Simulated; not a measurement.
Entries from a set of simulations; values are calculated unless marked as measured.

### Optical response of ScGaS3 (model structure)

The structure is cubic, space group Pm-3m (No. 221). The conventional cell has a = 4.661 Å, b = 4.661 Å, c = 4.661 Å, α = 90.00°, β = 90.00°, γ = 90.00°. Nearest to Ga lie 6 S at 2.33 Å. Nearest to Sc lie 12 S at 3.30 Å. S has 2 Ga at 2.33 Å and 4 Sc at 3.30 Å nearest. Farther neighbours and most contacts between anions are not listed.

```yaml
method: DFT, PBE, plane-wave PAW, default files, scalar-relativistic, independent-particle optical response without local fields (and 2 further levels or steps)
program: unnamed code
settings_of_one_run: response mesh 8×8×8, line width 0.1 eV, carrier damping 0.1 eV, cutoff 420 eV, Fermi-Dirac occupations, smearing width 0.1 eV, geometry relaxed
cost: 3 runs, 81 s in all on 2 threads of Arm Neoverse V2, shared host (the runs of this entry)
notes: The structure was built from a prototype and need not be the compound’s stable phase. The program’s warnings: optics on partly filled bands. The Fermi-Dirac width of 0.1 eV acts as an electron temperature of 1200 K in the carriers’ term. In the base run ε includes the program’s bounded estimate of what the bands above those summed add. Along x the bare Drude plasma energy is 2.9 eV; Re ε first rises through zero at 0.64 eV, far lower, because interband transitions screen the carriers. Im ε is 11 there, so the loss peak at that energy is weak. The cell grew by 15 % in the relaxation, which can come from the guessed start or, where layers or molecules are weakly bound, from the missing dispersion term; a larger cell lowers ε.
gap_on_the_path: 0 eV
main_peak_of_the_optical_conductivity_above_1_ev_first_axis: 7.83 eV
drude_plasma_energy_first_axis: 2.87 eV
centre_of_weight_of_the_strongest_loss_peak_in_the_window_first_axis: 18.1 eV
```

At this level (PBE, independent particles) ScGaS3 is a metal with a Drude plasma energy of 2.9 eV; it reflects 44 % at 550 nm. The cell grew by 15.0 % in volume.

[Logs are printed without paths, hosts, clocks, repeated set-up lines and the standing remarks that a program may print on its own settings, such as how far it seeks lower states.]

[Hosts, paths, dates, database ids (printed as entryN), source tags and the programs' standing remarks are cut or masked in the printed files.]
